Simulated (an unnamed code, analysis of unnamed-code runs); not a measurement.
**Where H_As puts its levels in the gap of AlAs (F-43m)**

Charge states of H_As in AlAs (F-43m), set against the band edges. Model: a cell of 54 host atoms with 1 As taken out and 1 H put in.

Program: the unnamed code. Level of theory: place-levels on PBE runs: charge-transition levels and formation energies with image-charge correction and potential alignment at the atomic sites; PAW set soft_1. Results are calculated unless marked as measured.

## (1) The starting structure

The cell holds 54 atoms: 27 Al, 26 As and 1 H. Cell: a = 12.150 Å, b = 12.150 Å, c = 12.150 Å, α = 60.0°, β = 60.0°, γ = 60.0°. It derives from AlAs (space group F-43m). Nearest the centre at fractional (0.417, 0.417, 0.417): H28 at 0.00 Å, Al29 at 2.48 Å, Al45 at 2.48 Å, Al33 at 2.48 Å, Al27 at 2.48 Å, As16 at 4.05 Å, As24 at 4.05 Å, As12 at 4.05 Å.

As a file:

```xyz
54
Lattice="0.0000 8.5915 8.5915 8.5915 0.0000 8.5915 8.5915 8.5915 0.0000" Properties=species:S:1:pos:R:3 pbc="T T T"
Al    0.0000    0.0000    0.0000
As    1.4319    1.4319    1.4319
Al    2.8638    2.8638    0.0000
As    4.2957    4.2957    1.4319
Al    5.7276    5.7276    0.0000
As    7.1596    7.1596    1.4319
Al    2.8638    0.0000    2.8638
As    4.2957    1.4319    4.2957
Al    5.7276    2.8638    2.8638
As    7.1596    4.2957    4.2957
Al    8.5915    5.7276    2.8638
As   10.0234    7.1596    4.2957
Al    5.7276    0.0000    5.7276
As    7.1596    1.4319    7.1596
Al    8.5915    2.8638    5.7276
As   10.0234    4.2957    7.1596
Al   11.4553    5.7276    5.7276
As   12.8872    7.1596    7.1596
Al    0.0000    2.8638    2.8638
As    1.4319    4.2957    4.2957
Al    2.8638    5.7276    2.8638
As    4.2957    7.1596    4.2957
Al    5.7276    8.5915    2.8638
As    7.1596   10.0234    4.2957
Al    2.8638    2.8638    5.7276
As    4.2957    4.2957    7.1596
Al    5.7276    5.7276    5.7276
H     7.1596    7.1596    7.1596
Al    8.5915    8.5915    5.7276
As   10.0234   10.0234    7.1596
Al    5.7276    2.8638    8.5915
As    7.1596    4.2957   10.0234
Al    8.5915    5.7276    8.5915
As   10.0234    7.1596   10.0234
Al   11.4553    8.5915    8.5915
As   12.8872   10.0234   10.0234
Al    0.0000    5.7276    5.7276
As    1.4319    7.1596    7.1596
Al    2.8638    8.5915    5.7276
As    4.2957   10.0234    7.1596
Al    5.7276   11.4553    5.7276
As    7.1596   12.8872    7.1596
Al    2.8638    5.7276    8.5915
As    4.2957    7.1596   10.0234
Al    5.7276    8.5915    8.5915
As    7.1596   10.0234   10.0234
Al    8.5915   11.4553    8.5915
As   10.0234   12.8872   10.0234
Al    5.7276    5.7276   11.4553
As    7.1596    7.1596   12.8872
Al    8.5915    8.5915   11.4553
As   10.0234   10.0234   12.8872
Al   11.4553   11.4553   11.4553
As   12.8872   12.8872   12.8872
```

The host's dielectric constants go in as inputs: 9.51 for the electrons alone, 11.54 with the ions, computed on the host (DFPT, PBEsol, on the r2SCAN cell), and a cell off the functional's own equilibrium shifts the ionic part.

The cell's shortest repeat is 12.2 Å.

## (2) What was run first

Levels follow from differences of total energies between charge states, each relaxed by itself.

Each atom starts 0.05 Å or so off its site in a random direction: a symmetric start keeps its symmetry, and would miss off-centre moves and Jahn–Teller distortions. Forces are taken at the zone centre alone. The cell holds 1 electron fewer than the neutral one, with a uniform background that keeps it neutral on the whole. The electron count is odd, so at least one spin is unpaired; this run locks the moment at 1 μB.

The sampling was tested on the host first: at the k-points planned (1x1x1 Gamma-centred) its energy lies 0.209 eV an atom from the dense-mesh value, so the final energies take a denser sampling.

One state's input; the others differ in charge, spin, start and seed, and in occupations where the table says so.

The input, qp1_M1.relax_smeared/input.yaml:

```yaml
crystal:
  lattice:
    - [0.0, 2.86382453, 2.86382453]
    - [2.86382453, 0.0, 2.86382453]
    - [2.86382453, 2.86382453, 0.0]
  atoms:
    - { symbol: Al, position: [0.0, 0.0, 0.0] }
    - { symbol: As, position: [0.25, 0.25, 0.25] }
  supercell: [3, 3, 3]
  defects: [{ substitution: { at: 27, symbol: H } }]
total_charge: 1
basis:
  ecutwfc: 420
  xc_grid: 2
hamiltonian:
  xc: pbe
  pseudopotentials: { kind: paw, paw: { folder: soft_1 } }
kpoints:
  mp_grid: { grid: [1, 1, 1] }
magnetization:
  spin_polarized: true
  initial_magnetization: 1
  spin_locking: { lock_magnetization: hard }
scf:
  occupations: { method: fermi_dirac, width: 0.01 }
  max_iter: 80
output:
  forces: true
  charged_corrections: { epsilon: 9.51, static_epsilon: 11.54 }
relax:
  f_tol: 0.01
  max_steps: 80
  random_displacement: { amplitude: 0.05, seed: 9029 }
checkpoint:
  write: "../qp1_M1.relax_smeared.run"
  compress: false
  write_wavefunctions: true
  write_every: 100000
```

The run is started by

```
$ dft run input.yaml --threads 4 --pin off --max-ram 7536MiB --backend cpu --events-out ev --progress --plain --runs-dir out
```

The relaxed structure is kept and the sampling changed to a 2×2×2 shifted mesh.

The run of this state that the levels use, under PBE:

The input, qp1_M1.point/input.yaml:

```yaml
crystal:
  checkpoint: "../qp1_M1.relax_smeared.run"
  host: checkpoint
total_charge: 1
basis:
  ecutwfc: 420
  xc_grid: 2
hamiltonian:
  xc: pbe
  pseudopotentials: { kind: paw, paw: { folder: soft_1 } }
kpoints:
  mp_grid: { grid: [2, 2, 2], shift: [0.5, 0.5, 0.5] }
magnetization:
  spin_polarized: true
  initial_magnetization: 1
  spin_locking: { lock_magnetization: hard }
scf:
  occupations: { method: fermi_dirac, width: 0.01 }
  max_iter: 80
output:
  forces: true
  eigenvalues: true
  charged_corrections:
    epsilon: 9.51
    static_epsilon: 11.54
    defect_position: [0.416667, 0.416667, 0.416667]
  eigenstates: { localisation: true }
  populations: true
  efg: {}
  band_densities: [{ bands: [v1, v1] }, { bands: [c1, c1] }]
  write_density: true
  write_potential: true
  volumetric_format: npy
checkpoint:
  read: "../qp1_M1.relax_smeared.run"
  write: "../qp1_M1.point.run"
  compress: false
  write_wavefunctions: false
  write_every: 100000
```

Relaxations under PBE at the zone centre alone; times on 4 threads of Arm Neoverse V2, shared host:

| charge | moment (μB) | occupations | outcome | steps | largest displacement against the far atoms (Å) | time |
| --- | --- | --- | --- | --- | --- | --- |
| 0 | 0 | fermi-dirac | converged | 20 | 1.96 | 2.2 min |
| +1 | 1 | fermi-dirac | converged | 13 | 0.96 | 3.2 min |

Single points under PBE at a 2×2×2 shifted mesh; times on 4 threads of Arm Neoverse V2, shared host:

| charge | moment (μB) | occupations | outcome | time |
| --- | --- | --- | --- | --- |
| 0 | 0 | fermi-dirac | converged | 2.1 min |
| +1 | 1 | fermi-dirac | converged | 4 min |

Distances (Å) from H28 to the nearest atoms after relaxation with PBE:

| charge | moment (μB) | 1. | 2. | 3. | 4. | 5. | 6. |
| --- | --- | --- | --- | --- | --- | --- | --- |
| 0 | 0 | Al 1.79 | Al 1.79 | As 3.05 | As 3.05 | As 3.05 | As 3.05 |
| +1 | 1 | Al 1.63 | Al 3.08 | Al 3.09 | Al 3.09 | As 3.35 | As 3.35 |

## (3) Levels against the band edges, PBE

A charged cell interacts with its images and the background, and its potential has another zero than the host's. place-levels removes the first by a point-charge model, screened by the static dielectric constant since the ions have relaxed around the charge, and the second by comparing potentials at atoms far from the defect.

The host is a run of the defect-free crystal in the same cutoffs, grids and k-points, so that basis and sampling errors cancel in part in the differences. The host is run in a cell of 2 atoms on a matching mesh. Its band edges are searched through the zone by a band path, so the gap is smaller than, or equal to, that on the mesh. Chemical potentials are energies per atom of As (grey arsenic (A7)) and H (H2 molecule), run with the same functional and cutoff.

The input, levels.point.yaml:

```yaml
host:
  run: host.point.run
states: [q0.point.run, qp1_M1.point.run]
geometry_from:
  q0.point.run: q0.relax_smeared.run
  qp1_M1.point.run: qp1_M1.relax_smeared.run
chemical_potentials:
  As:
    energy: -4856.143673
    dataset: "<sha256 of the dataset>"
  H:
    energy: -15.871965
    dataset: "<sha256 of the dataset>"
epsilon: 9.51
static_epsilon: 11.54
vertical:
  - { from: qp1_M1.point.run, to: qp1_M1.point_neutral.run }
```

The run is started by

```
$ dft place-levels levels.point.yaml -- --threads 4 --pin off --max-ram 7536MiB
```

Numbers of over 12 decimals in the logs are rounded to 6 here.

What it wrote:

```text
(+1/0) 0.577 eV above the valence edge, 0.927 eV under the conduction edge
formation energy of charge +1: +3.216 eV with the Fermi level at the valence edge
formation energy of charge 0: +3.793 eV with the Fermi level at the valence edge
vertical +1 to 0: no energy, since no alignment is typed
  the change from vertical[0].from (qp1_M1.point.run) to vertical[0].to (qp1_M1.point_neutral.run): by its potential at epsilon 9.51 it stands at 0.420 0.420 0.420, with an rms radius of about 2.2 Å (1.2 1.2 1.2 Å across the planes of the cell's vectors); [...]
  edges by pbe, gap 1.504 eV; the host is sampled to repeats of 24.30 Å
  the defect's cells are sampled to repeats of 24.30 Å, like sampling
  charge +1: -140817.1094 eV with its correction of -0.084 eV, at epsilon 11.54, aligned at sites: -0.2502 eV, mean over 19 atomic sites at or beyond 6.08 Å from the defect at [0.4167, 0.4167, 0.4167], with +0.000000 for the charge's moments and without [...]
  charge 0: +0.000 eV for its dipole among its images, +0.000 omitted
  of states[0] (q0.point.run): its alignment with the host at atomic sites is doubtful: the mean over the far sites moves by -0.0574 eV from their farther parts to their nearer, more than 0.05 eV. [...]
```

The job ended after 0.16 s (4 threads of Arm Neoverse V2, shared host).

Levels between the charges placed, in eV above the valence top:

|  | gap (eV) | (+1/0) |
| --- | --- | --- |
| PBE | 1.50 | 0.58 |

Corrections by state:

```
charge  moment (μB)  image terms and alignment (eV)  band filling (eV)  ε used  over the lowest of its charge, as the program ranks them, band filling apart (eV)
    +1          1.0                          -0.084                  -   11.54                                                                              0.000
     0          0.0                           0.000                  -       -                                                                              0.000
```

The charged structures listed were also run neutral, and place-levels reads from each pair, by the potential or the spins, how wide the charge is by which they differ; that can be the carrier of either run.

```
charge  rms radius (Å)  spread where it is widest against the cell (Å)  wide from (Å)  reading
    +1             2.2                                            1.24           1.72   narrow
```

The neutral runs of these pairs need not share the spin of the lowest neutral state, and very wide values only mean spread over the cell.

From the program's caveats on the states, each cut to its opening words:

- charge 0: its alignment with the host at atomic sites is doubtful: the mean over the far sites moves by -0.0574 eV from their farther parts to their nearer, more than [...]
- charge 0: its displacements don't fall off away from the defect: farther atoms stand 0.02 Å off the host's places

The host's formation energy from the elements is -0.486 eV per atom; it sets how far the chemical potentials can move.

Limit set by the element alone; other compounds of these elements are not counted. Chemical potentials from the elements' reference states: Al 0.00 eV, As -0.97 eV, H 0.00 eV. Formation energy by charge state (Al-rich; gap 1.50 eV):

```
charge  at valence top (eV)  at conduction bottom (eV)  correction included (eV)
    +1                 2.24                       3.75                     -0.08
     0                 2.82                       2.82                      0.00
```

```csv
Fermi level (eV),lowest formation energy (eV)
0.00,2.24
0.14,2.38
0.27,2.52
0.41,2.65
0.55,2.79
0.68,2.82
0.82,2.82
0.96,2.82
1.09,2.82
1.23,2.82
1.37,2.82
1.50,2.82
```

Limit set by the element alone; other compounds of these elements are not counted. Chemical potentials from the elements' reference states: As 0.00 eV, Al -0.97 eV, H 0.00 eV. Formation energy by charge state (As-rich; gap 1.50 eV):

```csv
charge,at valence top (eV),at conduction bottom (eV),correction included (eV)
+1,3.22,4.72,-0.08
0,3.79,3.79,0.00
```

(Fermi level (eV), lowest formation energy (eV)): (0.00, 3.22), (0.14, 3.35), (0.27, 3.49), (0.41, 3.63), (0.55, 3.76), (0.68, 3.79), (0.82, 3.79), (0.96, 3.79), (1.09, 3.79), (1.23, 3.79), (1.37, 3.79), (1.50, 3.79)

## (4) What a wrong or other choice does

A choice is tested by changing it alone.

levels.try0.yaml is levels.point.yaml with these lines changed:

```diff
-epsilon: 9.51
-static_epsilon: 11.54
+epsilon: 12.65
+static_epsilon: 15.35
```

The run is started by

```
$ dft place-levels levels.try0.yaml -- --threads 4 --pin off --max-ram 7536MiB
```

What it wrote:

```text
(+1/0) 0.604 eV above the valence edge, 0.900 eV under the conduction edge
formation energy of charge +1: +3.188 eV with the Fermi level at the valence edge
formation energy of charge 0: +3.793 eV with the Fermi level at the valence edge
vertical +1 to 0: no energy, since no alignment is typed
  edges by pbe, gap 1.504 eV; the host is sampled to repeats of 24.30 Å
[... the lines on each state left out ...]
```

Elapsed: 0.16 s, on 4 threads of Arm Neoverse V2, shared host.

The change: dielectric constants a third too high.

Levels in eV above the valence top; the changed ones are not the defect's:

```csv
,gap (eV),(+1/0)
changed,1.50,0.60
as set up,1.50,0.58
```

The largest shift is 0.03 eV.

## (5) A changed set-up

The levels are placed again with one choice changed, to see how much they rest on it.

levels.try1.yaml is levels.point.yaml with these lines changed:

```diff
-epsilon: 9.51
-static_epsilon: 11.54
+epsilon: 500.0
+static_epsilon: 500.0
```

The run is started by

```
$ dft place-levels levels.try1.yaml -- --threads 4 --pin off --max-ram 7536MiB
```

What it wrote:

```text
(+1/0) 0.685 eV above the valence edge, 0.819 eV under the conduction edge
formation energy of charge +1: +3.108 eV with the Fermi level at the valence edge
formation energy of charge 0: +3.793 eV with the Fermi level at the valence edge
vertical +1 to 0: no energy, since no alignment is typed
  edges by pbe, gap 1.504 eV; the host is sampled to repeats of 24.30 Å
[... the lines on each state left out ...]
```

The job ended after 0.16 s (4 threads of Arm Neoverse V2, shared host).

The change: a very large dielectric constant, which removes the point-charge term and changes the alignment.

Levels in eV above the valence top; the changed ones are not the defect's:

```csv
,gap (eV),(+1/0)
changed,1.50,0.69
as set up,1.50,0.58
```

The largest shift is 0.11 eV.

## (6) Summary of results

| Item | Value |
| --- | --- |
| gap of the host | 1.50 eV (PBE) |
| level (plus 1/0) | 0.58 eV above the valence top |
| lowest of the charges placed, just above the valence top (0.02 eV) | +1 |
| lowest of the charges placed, just below the conduction bottom (0.02 eV) | 0 |
| lowest formation energy at mid-gap of the charges run, Al-rich | 2.82 eV |
| lowest formation energy at mid-gap of the charges run, As-rich | 3.79 eV |

**Reading.** Of the charges placed (0 and +1), the lowest changes at 0.58 eV (+1/0) above the valence top, in a gap of 1.50 eV. Charges above +1 and below 0 were not placed, so these runs say nothing of levels that involve them. States placed: +1 at 1 μB; 0 at 0 μB. Other spin states or structures, where not listed, weren't placed. At charge 0 and +1 the atom put in ends up to 1.9 Å from its starting place, so the name tells the start alone and the levels can join different sites. H is taken at its element; compounds, which aren't counted here, bound the chemical potentials and would shift these formation energies. The program doubts the alignment of potentials for at least one state, a sign that the cell is small. What this leaves open: PBE makes the gap too small and tends to spread out bound carriers; force components of up to 0.38 eV/Å remain in a run at the final settings.

[Logs are printed without paths, hosts, clocks, repeated set-up lines and the standing remarks that a program may print on its own settings, such as how far it seeks lower states.]

[Hosts, paths, dates, database ids (printed as entryN), source tags and the programs' standing remarks are cut or masked in the printed files.]

[Where a table of states has a column of steps, it counts the stored structures, which are thinned; the runs took as many ionic steps or more.]

[A defect's name tells the site on which it was built; relaxed atoms can leave that site.]

[For some hosts the program warned that the k-mesh of the response run may be too coarse for force constants and the static dielectric constant; such warnings are not shown here.]
